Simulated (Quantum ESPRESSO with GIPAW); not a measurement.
# YPO4 (Xenotime-(Y)): reducing one 17O shielding tensor by hand

A GIPAW calculation (PBEsol, plane-wave PAW, Quantum ESPRESSO with GIPAW in a patched development version; no macroscopic shape term) gives this shielding tensor, in ppm and Cartesian axes, for one O site of YPO4 (Xenotime-(Y)) (atom 5; non-bridging on P; 3 neighbours; site symmetry m):

```
    115.20        0.00      -33.95
      0.00       88.38        0.00
     -5.97        0.00       58.54
```

The cell is the I4_1/amd form of a database entry, atoms relaxed, static and at 0 K.

**Task.** Find the isotropic shielding, the principal values, span and skew, and the reduced anisotropy and asymmetry.

1. The isotropic value is a third of the trace: (115.20 + 88.38 + 58.54) / 3 = 87.4 ppm.

2. Line positions depend to first order on the symmetric part alone, (σ + σᵀ)/2. The antisymmetric part, at most 14.0 ppm here, drops out. Less the isotropic value, the symmetric part is

```
     27.83        0.00      -19.96
      0.00        1.01        0.00
    -19.96        0.00      -28.83
```

3. For this traceless matrix D, let p = tr(D²)/6 = 400.6 and q = det(D)/2 = -604.4. With φ = arccos(q / p^(3/2)) / 3 = 31.44°, the eigenvalues are 2√p cos(φ + 120°·m): 34.2, 1.0 and -35.2. So σ11 = 52.2, σ22 = 88.4 and σ33 = 121.5 ppm.

4. Span Ω = σ33 − σ11 = 69.3 ppm. Skew κ = 3(σ_iso − σ22)/Ω = -0.04.

5. In the Haeberlen order, zz is the value farthest from σ_iso (52.2), yy the nearest (88.4). The reduced anisotropy is σ_zz − σ_iso = -35.2 ppm and η = (σ_yy − σ_xx)/(σ_zz − σ_iso) = 0.94.

6. From the shielding alone, a static powder pattern of a rigid site is 69.3 ppm wide, with its peak 33.1 ppm from the most shielded edge; the quadrupolar coupling of this nucleus reshapes it and can swamp it.

Measured cost of this study's runs, whether or not they are used above (PBEsol, YPO4, 12 atoms, k-mesh 3×3×3, cutoff 55 Ry), all on 4 MPI ranks of Arm Neoverse V1, shared host:

| program | run | wall time |
| --- | --- | --- |
| Quantum ESPRESSO's pw.x | SCF | 93 s |
| Quantum ESPRESSO's gipaw.x | NMR shieldings | 7.3 min |

Each time is that of one step. Some steps read the files of earlier runs, which need not all be listed here.

[Banner, clock, file and message-heading lines were taken out of the pw.x and gipaw.x logs.]

[Logs are printed without paths, hosts, clocks, repeated set-up lines and the standing remarks that a program may print on its own settings, such as how far it seeks lower states.]

[Hosts, paths, dates, database ids (printed as entryN), source tags and the programs' standing remarks are cut or masked in the printed files.]

[This study's Quantum ESPRESSO runs used a patched development version (8.0dev).]
